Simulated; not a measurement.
## How many bands does the GW gap of ZrSiO4 (I4_1/a) need?

Aim: see how the G0W0 gap of ZrSiO4 (I4_1/a) on LDA moves with empty bands and screening cutoff, and what each rung costs.

Main program and level: unnamed code; G0W0 on LDA, plane waves, PAW; PAW set soft_1.

Most raw output is cut from this account.

### Step 1. The structure

It takes space group I4_1/a (No. 88, tetragonal). Conventional cell: a = 4.734 Å, b = 4.734 Å, c = 10.510 Å, α = 90.00°, β = 90.00°, γ = 90.00°. Nearest to Zr lie 8 O at 2.14 to 2.27 Å. Si has 4 O at 1.66 Å nearest. O has 1 Si at 1.66 Å and 2 Zr at 2.14 to 2.27 Å nearest. Farther neighbours and most contacts between anions are not listed.

Coordinates:

```cif
data_structure
_symmetry_space_group_name_H-M 'I4_1/a:1'
_symmetry_Int_Tables_number 88
_cell_length_a 4.7340
_cell_length_b 4.7340
_cell_length_c 10.5100
_cell_angle_alpha 90.000
_cell_angle_beta 90.000
_cell_angle_gamma 90.000
_cell_volume 235.54
loop_
_atom_site_label
_atom_site_type_symbol
_atom_site_symmetry_multiplicity
_atom_site_Wyckoff_symbol
_atom_site_fract_x
_atom_site_fract_y
_atom_site_fract_z
_atom_site_occupancy
Zr1 Zr 4 b 0.50000 0.50000 0.00000 1
Si1 Si 4 a 0.00000 0.00000 0.00000 1
O1 O 16 f 0.25962 0.15846 0.07765 1
```

Geometry: measured cell, ions relaxed with LDA. The runs that relaxed it are not among those shown.

### Step 2. 106 empty bands, screening to 54 eV

G0W0 replaces the xc potential by the self-energy, built once from these orbitals. Only a window of levels is corrected, while the sums run over the empty bands that the input names. This step takes PAW set soft_1 files.

File input.yaml:

```yaml
crystal:
  lattice:
    - [-2.367, 2.367, 5.255]
    - [2.367, -2.367, 5.255]
    - [2.367, 2.367, -5.255]
  atoms:
    - { symbol: Zr, position: [0.5, 0.5, 0.0] }
    - { symbol: Zr, position: [0.25, 0.75, 0.5] }
    - { symbol: Si, position: [0.0, 0.0, 0.0] }
    - { symbol: Si, position: [0.75, 0.25, 0.5] }
    - { symbol: O, position: [0.2361083214, 0.3372749284, 0.418082144] }
    - { symbol: O, position: [0.0872749284, 0.1691927844, 0.601166607] }
    - { symbol: O, position: [0.9191927844, 0.8180261774, 0.581917856] }
    - { symbol: O, position: [0.5680261774, 0.4861083214, 0.398833393] }
    - { symbol: O, position: [0.5138916786, 0.9127250716, 0.081917856] }
    - { symbol: O, position: [0.6627250716, 0.0808072156, 0.898833393] }
    - { symbol: O, position: [0.8308072156, 0.4319738226, 0.918082144] }
    - { symbol: O, position: [0.1819738226, 0.7638916786, 0.101166607] }
kpoints:
  mp_grid: { grid: [4, 4, 4] }
hamiltonian:
  xc: lda
  pseudopotentials: { kind: paw, paw: { folder: soft_1 }, xc_functional: pbe }
scf:
  occupations: { method: fixed }
gw:
  n_empty_bands: 106
  ecut_chi: 54
  qp_bands: [v4, c4]
  qp_kpoints: band_edges
  screening: { model: contour_deformation }
```

Launch:

```
$ dft run input.yaml --threads 3 --pin off --max-ram 92160MiB --backend cuda --events-out ev --progress --plain --runs-dir out --devices 1 --max-vram 13GiB
```

Wall time 31 s (1 × NVIDIA H100 80GB HBM3 (shared by 6 runs) with 3 threads of AMD EPYC 7R13 (Zen 3), shared host); peak memory 1.1 GiB.

Numbers from this step:

| Quantity | Value |
| --- | --- |
| bands summed | 146 |
| RPA ε∞ on this mesh (eigenvalues) | 4.495, 4.545, 4.545 |
| plane waves in the screening matrix | 107 |
| q-points in the mesh | 64 |
| G0W0 gap on the mesh | 6.399 eV |
| k of the valence top | 0, 0, 0 |
| k of the conduction bottom | 0, 0.25, -0.5 |
| starting gap on the mesh | 4.231 eV |
| Z at the valence top | 0.7800 |
| Z at the conduction bottom | 0.8096 |
| least direct G0W0 gap on the computed points | 6.507 eV |

The gap on the mesh goes from 4.23 eV to 6.40 eV, a correction of +2.17 eV. Between the two edge states, bare exchange in place of the xc potential would open the gap by 12.05 eV, and correlation takes back 9.88 eV.

### Step 3. 300 empty bands, screening to 108 eV

Another rung: the empty bands reach about as high as the screening cutoff, so the two stay in balance.

Changes to input.yaml since step 2:

```diff
@@ -26,4 +26,4 @@
 gw:
-  n_empty_bands: 106
-  ecut_chi: 54
+  n_empty_bands: 300
+  ecut_chi: 108
   qp_bands: [v4, c4]
```

Run time: 36 s. Hardware: 1 × NVIDIA H100 80GB HBM3 (shared by 6 runs) with 3 threads; peak memory 1.4 GiB; 57 s of CPU time.

This step gave:

- bands summed: 340
- RPA ε∞ on this mesh (eigenvalues): 4.412, 4.488, 4.488
- plane waves in the screening matrix: 297
- q-points in the mesh: 64
- G0W0 gap on the mesh: 6.259 eV
- k of the valence top: 0, 0, 0
- k of the conduction bottom: 0, 0.25, -0.5
- starting gap on the mesh: 4.231 eV
- Z at the valence top: 0.7711
- Z at the conduction bottom: 0.8039
- least direct G0W0 gap on the computed points: 6.357 eV

Against the run with 4×4×4 mesh, 106 empty bands, screening to 54 eV, PAW set soft_1 files, the gap moves by −0.14 eV.

### Step 4. 645 empty bands, screening to 180 eV

Changes to input.yaml since step 3:

```diff
@@ -26,4 +26,4 @@
 gw:
-  n_empty_bands: 300
-  ecut_chi: 108
+  n_empty_bands: 645
+  ecut_chi: 180.0
   qp_bands: [v4, c4]
```

It took 68 s on 1 × NVIDIA H100 80GB HBM3 (shared by 6 runs) with 3 threads; peak memory 2.4 GiB.

This step gave:

| Item | Value |
| --- | --- |
| bands summed | 685 |
| RPA ε∞ on this mesh (eigenvalues) | 4.391, 4.454, 4.454 |
| plane waves in the screening matrix | 631 |
| G0W0 gap on the mesh | 6.351 eV |
| k of the valence top | 0, 0, 0 |
| k of the conduction bottom | 0, 0.25, -0.5 |
| starting gap on the mesh | 4.231 eV |
| least direct G0W0 gap on the computed points | 6.445 eV |

Against the run with 4×4×4 mesh, 300 empty bands, screening to 108 eV, PAW set soft_1 files, the gap moves by +0.09 eV.

### Step 5. Changing the frequency model: 4×4×4 mesh, 645 empty bands, screening to 180 eV, plasmon pole, PAW set soft_1 files

A plasmon pole stands in for the full frequency dependence of the screening; this run shows what that costs in accuracy.

Changes to input.yaml since step 4:

```diff
@@ -30,2 +30,2 @@
   qp_kpoints: band_edges
-  screening: { model: contour_deformation }
+  screening: { model: godby_needs }
```

The job ended after 2.7 min (1 × NVIDIA H100 80GB HBM3 (shared by 6 runs) with 3 threads; peak memory 5.9 GiB).

This step gave:

```yaml
bands_summed: 685
plasmon_pole_fit_frequency: 30.60 eV
rpa_eps_infinity_on_this_mesh_eigenvalues: 4.391, 4.454, 4.454
plane_waves_in_the_screening_matrix: 631
g0w0_gap_on_the_mesh: 6.359 eV
k_of_the_valence_top: 0, 0, 0
k_of_the_conduction_bottom: 0, 0.25, -0.5
starting_gap_on_the_mesh: 4.231 eV
least_direct_g0w0_gap_on_the_computed_points: 6.465 eV
```

Against the run with 4×4×4 mesh, 645 empty bands, screening to 180 eV, PAW set soft_1 files, the gap moves by +0.008 eV.

### Step 6. Changing the files and raising the bands: 4×4×4 mesh, 957 empty bands, screening to 234 eV, hard PAW files

Other atomic data (hard PAW) test the pseudisation: the cutoff goes from 420 to 930 eV, with the same valence electrons. Bands and screening cutoff change too, so the step is no clean test of the files.

This step: G0W0 on LDA, plane waves, PAW.

Changes to input.yaml since step 5:

```diff
@@ -22,3 +22,3 @@
   xc: lda
-  pseudopotentials: { kind: paw, paw: { folder: soft_1 }, xc_functional: pbe }
+  pseudopotentials: { kind: paw, source: dft }
 scf:
@@ -26,6 +26,6 @@
 gw:
-  n_empty_bands: 645
-  ecut_chi: 180.0
+  n_empty_bands: 957
+  ecut_chi: 234.0
   qp_bands: [v4, c4]
   qp_kpoints: band_edges
-  screening: { model: godby_needs }
+  screening: { model: contour_deformation }
```

Run time: 3.7 min. Hardware: 1 × NVIDIA H100 80GB HBM3 (shared by 6 runs) with 3 threads; peak memory 5 GiB; 6.8 min of CPU time.

This step gave:

- bands summed: 997
- RPA ε∞ on this mesh (eigenvalues): 4.384, 4.447, 4.447
- plane waves in the screening matrix: 957
- G0W0 gap on the mesh: 6.444 eV
- k of the valence top: 0, 0, 0
- k of the conduction bottom: 0, 0.25, -0.5
- starting gap on the mesh: 4.228 eV
- least direct G0W0 gap on the computed points: 6.535 eV

Against the run with 4×4×4 mesh, 645 empty bands, screening to 180 eV, PAW set soft_1 files, the gap moves by +0.09 eV.

### Step 7. Convergence and cost

Times are wall times on 1 × NVIDIA H100 80GB HBM3 (shared by 6 runs) with 3 threads of AMD EPYC 7R13 (Zen 3), shared host, good to a factor of about two.

```
 mesh           files            frequency  bands summed  cutoff (eV)  start (eV)  G0W0 (eV)     time  host memory (GiB)
4×4×4  PAW set soft_1  contour deformation           146           54       4.231      6.399     31 s                1.1
4×4×4  PAW set soft_1  contour deformation           340          108       4.231      6.259     36 s                1.4
4×4×4  PAW set soft_1  contour deformation           685          180       4.231      6.351     68 s                2.4
4×4×4  PAW set soft_1         plasmon pole           685          180       4.231      6.359  2.7 min                5.9
4×4×4        hard PAW  contour deformation           997          234       4.228      6.444  3.7 min                5.0
```

The parts of the quasiparticle energy at the two band edges (eV; QP = start + Σx + Σc − Vxc):

```
      run               edge  start      Σx     Σc     Vxc     Z     QP
146 bands        valence top   9.75  -26.72   5.06  -21.40  0.78   9.49
146 bands  conduction bottom  13.98  -11.10  -4.83  -17.84  0.81  15.89
340 bands        valence top   9.75  -26.72   4.79  -21.40  0.77   9.23
340 bands  conduction bottom  13.98  -11.10  -5.23  -17.84  0.80  15.48
685 bands        valence top   9.75  -26.72   4.53  -21.40  0.77   8.97
685 bands  conduction bottom  13.98  -11.10  -5.40  -17.84  0.80  15.32
```

### Step 8. Results

| Item | Value |
| --- | --- |
| 146 bands, 54 eV | 6.399 eV |
| 340 bands, 108 eV | 6.259 eV |
| 685 bands, 180 eV | 6.351 eV |
| mesh and start | 4×4×4, LDA |

In words: From 146 to 685 bands the gap moves by −0.05 eV while the time grows 2.2-fold. Σc changes by −0.53 eV at the valence top and −0.57 eV at the conduction bottom, so the levels themselves move more than the gap between them. The gap turns back along the series, so no limit is drawn from it. The plasmon-pole model gives +0.01 eV against contour deformation, 0 % of the correction, and saved no time in this program. With hard PAW files and 997 bands the gap is 6.44 eV. The many-body steps are scalar-relativistic: spin-orbit coupling is not in them.

[Paths, hosts, dates, memory and timing lines, banners, echoed tables and standing remarks are left out of the program output.]

[Logs are printed without paths, hosts, clocks, repeated set-up lines and the standing remarks that a program may print on its own settings, such as how far it seeks lower states.]

[Runs of the session that timed out or met a known fault of the program may be left out.]

[Cells called generated may have been cut or substituted from an entry of the Crystallography Open Database or the Materials Project.]

[Hosts, paths, dates, database ids (printed as entryN), source tags and the programs' standing remarks are cut or masked in the printed files.]
